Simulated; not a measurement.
# Rb_Mg in MgF2 (P4_2/mnm), charge −1, part 2 of 2

One charge state (−1) of a substitutional impurity in MgF2 (P4_2/mnm), run in a cell of 72 host atoms with 1 Mg taken out and 1 Rb put in.

Plane-wave PAW DFT, PBEsol; relaxation and single points of a defect supercell at fixed charge in a uniform background.

So far: The structure; Relaxation, PBEsol.

### Step 3. Single point

Level of this step: plane-wave PAW DFT, PBEsol; single point of a charged defect supercell on the structure relaxed with PBEsol; PAW set soft_1.

Defect states can disperse in a cell of this size, so the energy is taken again at a 2×2×2 shifted mesh, on the relaxed structure. This run also reports how far each state near the gap is spread.

The sampling is now a 2×2×2 shifted mesh.

Contents of qm1.point/input.yaml:

```yaml
crystal:
  checkpoint: "../qm1.relax.run"
  host: checkpoint
total_charge: -1
basis:
  ecutwfc: 420
  xc_grid: 2
hamiltonian:
  xc: pbesol
  pseudopotentials: { kind: paw, paw: { folder: soft_1 }, xc_functional: pbe }
kpoints:
  mp_grid: { grid: [2, 2, 2], shift: [0.5, 0.5, 0.5] }
scf:
  occupations: { method: fermi_dirac, width: 0.01 }
  max_iter: 80
output:
  forces: true
  eigenvalues: true
  charged_corrections:
    epsilon: [2.03, 2.03, 2.06]
    static_epsilon: [5.73, 5.73, 4.84]
    defect_position: [0.5, 0.5, 0.666667]
  eigenstates: { localisation: true }
  populations: true
  band_densities: [{ bands: [v1, v1] }, { bands: [c1, c1] }]
  write_density: true
  write_potential: true
  volumetric_format: npy
checkpoint:
  read: "../qm1.relax.run"
  write: "../qm1.point.run"
  compress: false
  write_wavefunctions: false
  write_every: 100000
```

Launch:

```console
> dft run input.yaml --threads 4 --pin off --max-ram 15073MiB --backend cpu --events-out ev --progress --plain --runs-dir out
```

Numbers of over 12 decimals in the logs are rounded to 6 here.

What it wrote:

```text
[...]
crystal.checkpoint: the structure is that of <dir>, a `relax` run, at its step 7: its result, under pbesol at a charge of -1 e; 72 atoms read, 0 with a starting moment; crystal.structure_sha256 for this input is
[...]
Crystal: 72 atoms, lattice volume = 791.292 Å³
Basis set: ecut = 420 eV, 15483 PW (Γ), exchange–correlation on 128×128×128 points (8 copies of the dense FFT grid, shifted against one another)
Bands: 360, of which v1, the nominal top of the filled ones, is band 288 counted from 1 (287 counted from 0)
Symmetry: 1 space group operations
[...]
k-points: 4 of 8 (time reversal used)
[...]
Stability of the state it starts from, as read at its close in the unpolarized treatment: not read negative (Ritz values of 1 − χ₀K, real part plus size of imaginary part, from 1.0 to 1.6, by its mixing steps under no symmetry)
[...]
iter 1 solved again at ethr=3.55e-8 eV; its pass at ethr=3.10e-3 eV (dr2=2.04e-4 eV) is discarded
[...]
SCF iter   3: F=-85725.027881 eV  HF=-85725.027881 eV  |F-HF|=6.48e-9  |Δ(HF+E_count)|=   4.53e-7  Δρ=2.14e-6  dr2=1.74e-8  ethr=1.74e-11  ⟨swp⟩=12.5  Hψ=10400  notcnv=0
SCF 1 converged in 3 iterations: F = -85725.027881 eV  dr2 = 1.74e-8
[...]
SCF converged after 3 iterations
Free energy (F): -85725.027881 eV
[...]
Internal energy: -85725.027881 eV  (E = F + TS)
E sigma→0 (E₀):  -85725.027881 eV
Fermi energy:    6.442878 eV
[...]
--- Forces (eV/Å), atoms counted from 1 ---
  atom   1  Mg     0.00036853     0.00004856     0.00005528
  atom   2  Mg    -0.00066197     0.00064613    -0.00077612
  [... 12 atoms left out ...]
  atom  15  F      0.00000433     0.00161945    -0.00000601
  [... 12 atoms left out ...]
  atom  28  F      0.00000243     0.00015106     0.00089334
  [... 5 atoms left out ...]
  atom  34  F     -0.00015776    -0.00006209    -0.00078833
  [... 13 atoms left out ...]
  atom  48  F      0.00068456    -0.00090306    -0.00081696
  [... 4 atoms left out ...]
  atom  53  F      0.00005281    -0.00125093     0.00003127
  atom  54  F      0.00054715    -0.00096601     0.00085907
  [... 1 atom left out ...]
  atom  56  Mg    -0.00045380     0.00016155     0.00235711
  [... 5 atoms left out ...]
  atom  62  Mg    -0.00015954     0.00031350    -0.00223304
  [... 5 atoms left out ...]
  atom  68  Rb     0.00211915    -0.00178363    -0.00030173
  [... 2 atoms left out ...]
  atom  71  F     -0.00149404     0.00000385     0.00008035
  [... 1 atom left out ...]
  max |Σ_I F_I| component: 6.65e-6 eV/Å
[...]
F Makov-Payne    = n/a  (the rows are of the electrons' constant alone; dft place-levels tells what screens the charge)
[...]
--- Band table (eV) ---
[...]
[... further k-points left out ...]
--- Löwdin populations: 72 sites ---
  site symbol       q [e]
     0     Mg      8.3465
     1     Mg      8.3463
  [... 12 atoms left out ...]
    14      F      7.7865
  [... 12 atoms left out ...]
    27      F      7.7880
  [... 5 atoms left out ...]
    33      F      7.7880
  [... 13 atoms left out ...]
    47      F      7.7898
  [... 4 atoms left out ...]
    52      F      7.7725
    53      F      7.7898
  [... 1 atom left out ...]
    55     Mg      8.3451
  [... 5 atoms left out ...]
    61     Mg      8.3451
  [... 5 atoms left out ...]
    67     Rb      8.1614
  [... 2 atoms left out ...]
    70      F      7.7865
  [... 1 atom left out ...]
  spilling = 0.004382 (of n_electrons = 576.000000)
--- Band densities, each state counted as filled ---
  window                                       electrons  max residual (eV)  cut levels
  bands: [v1, v1]                               2.000000             1.3e-9           0
  bands: [c1, c1]                               2.000000             2.6e-4           0
```

Wall time 83 s (4 threads of Arm Neoverse V1, shared host); peak memory 4.9 GiB.

The column dr2 measures how far the density is from self-consistency, as an energy; F and HF (Harris–Foulkes) agree once it is small.

Under PBEsol at a 2×2×2 shifted mesh the largest force component on this structure is 0.00 eV/Å.

States next to the filling edge at the first k-point, on the run's own zero (eigenstates.tsv). The participation number counts the atoms that a state is spread over, of 72; bands count from 0.

| spin | band | energy (eV) | occupation | participation | largest share on | share |
| --- | --- | --- | --- | --- | --- | --- |
| both | 282 | 2.433 | 2.00 | 10.7 | F48 | 0.15 |
| both | 283 | 2.469 | 2.00 | 9.3 | F54 | 0.16 |
| both | 284 | 2.506 | 2.00 | 12.7 | F28 | 0.16 |
| both | 285 | 2.693 | 2.00 | 7.8 | F48 | 0.20 |
| both | 286 | 2.768 | 2.00 | 4.8 | F15 | 0.31 |
| both | 287 | 2.942 | 2.00 | 5.3 | F48 | 0.29 |
| both | 288 | 9.943 | 0.00 | 68.8 | F51 | 0.02 |
| both | 289 | 11.105 | 0.00 | 53.1 | F53 | 0.03 |
| both | 290 | 11.192 | 0.00 | 53.8 | F3 | 0.03 |
| both | 291 | 11.306 | 0.00 | 54.5 | F11 | 0.04 |
| both | 292 | 12.149 | 0.00 | 55.2 | F22 | 0.04 |

Under PBEsol at the first k-point of a 2×2×2 shifted mesh, the highest filled state is spread over 5 of 72 atoms, and the lowest empty one, 7.00 eV above it, is spread over 69 of 72 atoms.

Löwdin populations of the atoms near the centre, and their excess over far atoms of the same element, which can also hold differences between inequivalent host sites (the log counts sites from 0):

| atom | distance from the centre (Å) | electrons | excess |
| --- | --- | --- | --- |
| Rb68 | 0.37 | 8.161 | - |
| F34 | 2.31 | 7.788 | 0.010 |
| F28 | 2.31 | 7.788 | 0.010 |
| F15 | 2.31 | 7.787 | 0.009 |
| F71 | 2.32 | 7.786 | 0.009 |
| F54 | 2.61 | 7.790 | 0.012 |
| F48 | 2.61 | 7.790 | 0.012 |
| Mg56 | 3.11 | 8.345 | -0.002 |

Smooth density of the highest filled band in the ab plane at fractional z = 0.667, through the centre, with atoms of Mg and F and Rb within 0.45 Å of it.

Ten steps, logarithmic in the rise over the least value, from '_' (-0.04 × 1e-2 Å⁻³) to '@' (1.66 × 1e-2 Å⁻³), each cell a mean:
```
::::::::::::::::::::::::::::::::::::::::::::::::::::
::::::::::::::::::::::::::::::::::::::::::::::::::::
::::::::::::::::::::::::::::::::::::::::::::::::::::
::::::::::::::::::::::::::::::::::::::::::::--::::::
::::::::::::::::::::::::::::::::::::::::::::::::::::
::::::::::::::::::::::::::::::::::::::::::::::::::::
::::::::::::::::::::::::::::::--==++==::::::::::::::
::::::::::::::::::::::::::::::--++**==::::::::::::::
::::::::::::::::::::..::::::::::----::::::::::::::::
::::::::::::::::::::::----==--::::::::::::::::::::::
::::::::::::::::::::--==**##**==--::::::::::::::::::
::::::::::::::::::::--++%%@@%%##++--::::::::::::::::
::::::::::::::::::::--++%%@@@@%%**==::::::::::::::::
::::::::::::::::::::::--**%%@@%%++--::::::::::::::::
::::::::::::::==++--::::==**##++__::::::--====--::::
::::::::::::::++**--::::--====--::::::::--**##==::::
::::::::::::::====--::::::::::::::::::::::------::::
::::::::::::::::--::::::::::::::::::::::::::::::::::
::::::::::::::::::::::::::::::::----::::::::::::::::
::::::::--::::::::::::::::::::--++**--::::::::::::::
::::::----::::::::::::::::::::::++**--::::::::::::::
::::::::::::::::::::::::::::::::----::::::::::::::::
::::::::::::::::::::::::::::::::::::::::::::::::::::
::::::::::::::::::::::::::::::::::::::::::::::::::::
```
Columns run along a (9.3 Å), rows up along b (9.3 Å). Atoms in or near the plane, at fractional coordinates: Mg at (0.01, 0.99), F at (0.31, 0.34), F at (0.15, 0.14), Mg at (0.00, 0.50), F at (0.35, 0.85), F at (0.15, 0.65), Mg at (0.50, 0.00), F at (0.84, 0.35), F at (0.65, 0.16), Rb at (0.53, 0.47), F at (0.86, 0.85), F at (0.66, 0.69).

Smooth density of the lowest empty band in the ab plane at fractional z = 0.667, through the centre, with atoms of Mg and F and Rb within 0.45 Å of it.

Ten steps, logarithmic in the rise over the least value, from '_' (0.01 × 1e-2 Å⁻³) to '@' (3.20 × 1e-2 Å⁻³), each cell a mean:
```
++==++++++++++======++====++==++**++++++++======----
==++++**++++==::::::::====++++++++++++++--..--::::--
++++****++++----%%%%++::++++++++++++++==..**%%##::--
++++++++++++--==%%@@**::==++++========--..**@@%%----
++++++++++++==::++**--::======--::::::::..--**++::==
++++==----======::::::--====--::::==::..::::::::==++
++==::====::--============--::..**%%##..--======++++
++--==%%@@++::==========----::..++%%##..--==++++++++
++--==%%%%++::========----::..__::==--::==++++++****
++==::==++::::======----::..______..::====++++****++
======--------====----::..::::..__::--==++++++**++++
++==++++========----::..::====--..::====++++++++++++
++==++++++==----::::....--++++==..::==========++====
++++++++====::....______--==++--..--====::::----====
++++++++==--..==++::____..::::..::====--::**%%++::++
++++++++==::--%%%%++__::::::::--======----%%@@##::==
++++++====::::####==..--==============--::**##++::==
++++====--::....::::--========--------==--::::--==++
++==--::::..::----====++++++==::--==::--++++++++++++
++----####--::====++++++++++----%%@@**::++++**++++++
++--++@@@@++::==++++++++**++==--%%@@##::++++******++
++----**##----==++++****++++==::==++::--++++******++
==--::....--==++++++**++========----==++++++****++==
++========++++++++++++++++**==++++++++++++++++++====
```
Columns run along a (9.3 Å), rows up along b (9.3 Å). Atoms in or near the plane, at fractional coordinates: Mg at (0.01, 0.99), F at (0.31, 0.34), F at (0.15, 0.14), Mg at (0.00, 0.50), F at (0.35, 0.85), F at (0.15, 0.65), Mg at (0.50, 0.00), F at (0.84, 0.35), F at (0.65, 0.16), Rb at (0.53, 0.47), F at (0.86, 0.85), F at (0.66, 0.69).

Valence density in the ab plane at fractional z = 0.667, through the centre, with atoms of Mg and F and Rb within 0.45 Å of it. It is the smooth field of the valence electrons, not physical close to the nuclei.

Values in e/Å³, 13 rows by 16 columns, each cell a mean:
```
 8  1  0  0  0  1  0  3  6  0  0  0  0  1  1  3
 0  0  0  0  1  8  4  0  0  0  0  0  1  7  5  0
 0  0  0  0  1  4  2  0  0  0  0  0  0  3  3  0
 0  1  3  1  0  0  0  0  0  1  7  3  0  0  0  0
 0  2  9  3  0  0  0  0  0  1  4  2  0  0  0  0
 3  0  1  0  0  0  0  0  1  1  0  0  0  0  0  2
14  1  0  0  0  0  0  1  2  2  0  0  0  0  0  8
 1  0  0  0  1  2  0  1  2  1  0  0  1  3  1  0
 0  0  0  0  6  7  1  0  0  0  0  0  2  9  4  0
 0  0  0  0  1  1  0  0  0  0  1  0  0  1  0  0
 0  1  6  2  0  0  0  0  0  2  8  3  0  0  0  0
 0  2  7  2  0  0  0  0  0  1  4  2  0  0  0  0
11  1  0  0  0  0  0  7 12  1  0  0  0  0  0  4
```
Columns run along a (9.3 Å), rows up along b (9.3 Å). Atoms in or near the plane, at fractional coordinates: Mg at (0.01, 0.99), F at (0.31, 0.34), F at (0.15, 0.14), Mg at (0.00, 0.50), F at (0.35, 0.85), F at (0.15, 0.65), Mg at (0.50, 0.00), F at (0.84, 0.35), F at (0.65, 0.16), Rb at (0.53, 0.47), F at (0.86, 0.85), F at (0.66, 0.69).

From the caveats of place-levels on the PBEsol run of this state at a 2×2×2 shifted mesh, each cut to its opening words:

- charge −1: it parts from the run at its places by a charge that spreads by about 2.7 Å along one vector (1.6 Å or more is wide), by its potential at epsilon [2.03, 2.03, [...]
- charge −1: its alignment with the host at atomic sites is doubtful: the mean over the far sites moves by +0.0788 eV from their farther parts to their nearer, more than [...]
- charge −1: the far atoms show a dipole or second moment of the defect's charge, for which the correction takes or leaves out 0.055 eV: further moments aren't read, and [...]
- charge −1: its displacements don't fall off away from the defect: farther atoms stand 0.032 Å off the host's places

### Step 4. What came out

| Property | Result |
| --- | --- |
| charge | −1 |
| total moment | none, the run has no spin polarisation |
| energy gained in the first finished relaxation of this state as set up | 8.53 eV, from the randomly displaced start |
| largest displacement from the ideal sites | 0.62 Å |
| neighbours of Rb68 | F 2.38, F 2.38, F 2.40, F 2.40, F 2.56, F 2.56 Å |
| move of Rb68 off its site | 0.37 Å |
| highest filled state at the first k-point | spread over 5 of 72 atoms |
| lowest empty state at the first k-point | 7.00 eV above it, spread over 69 of 72 atoms |

At charge −1 the cell relaxes by 8.53 eV from its start (a figure that depends in part on that start) in its first finished relaxation; after the last one (PBEsol) atoms stand up to 0.62 Å from the ideal sites; at the first k-point the highest filled state is spread over 5 of 72 atoms and the lowest empty one lies 7.00 eV above it. place-levels (PBEsol) holds charge −1 at 0 μB, and puts (0/−1) at 0.72 eV above the valence top, with a gap of 6.89 eV. The energy fell by 8.528 eV from the randomly displaced start; against the sites as typed, F54 ends farthest off, by 0.62 Å, once the mean shift is taken out. Against a neutral run at the same places, place-levels reads the difference in charge as wide (2.73 Å where it is widest against the cell, wide from 1.59 Å); the carrier so read can be that of either run. Limits: PBEsol makes the gap too small and tends to spread out bound carriers.

[Logs are printed without paths, hosts, clocks, repeated set-up lines and the standing remarks that a program may print on its own settings, such as how far it seeks lower states.]

[Hosts, paths, dates, database ids (printed as entryN), source tags and the programs' standing remarks are cut or masked in the printed files.]

[A defect's name tells the site on which it was built; relaxed atoms can leave that site.]

[For some hosts the program warned that the k-mesh of the response run may be too coarse for force constants and the static dielectric constant; such warnings are not shown here.]
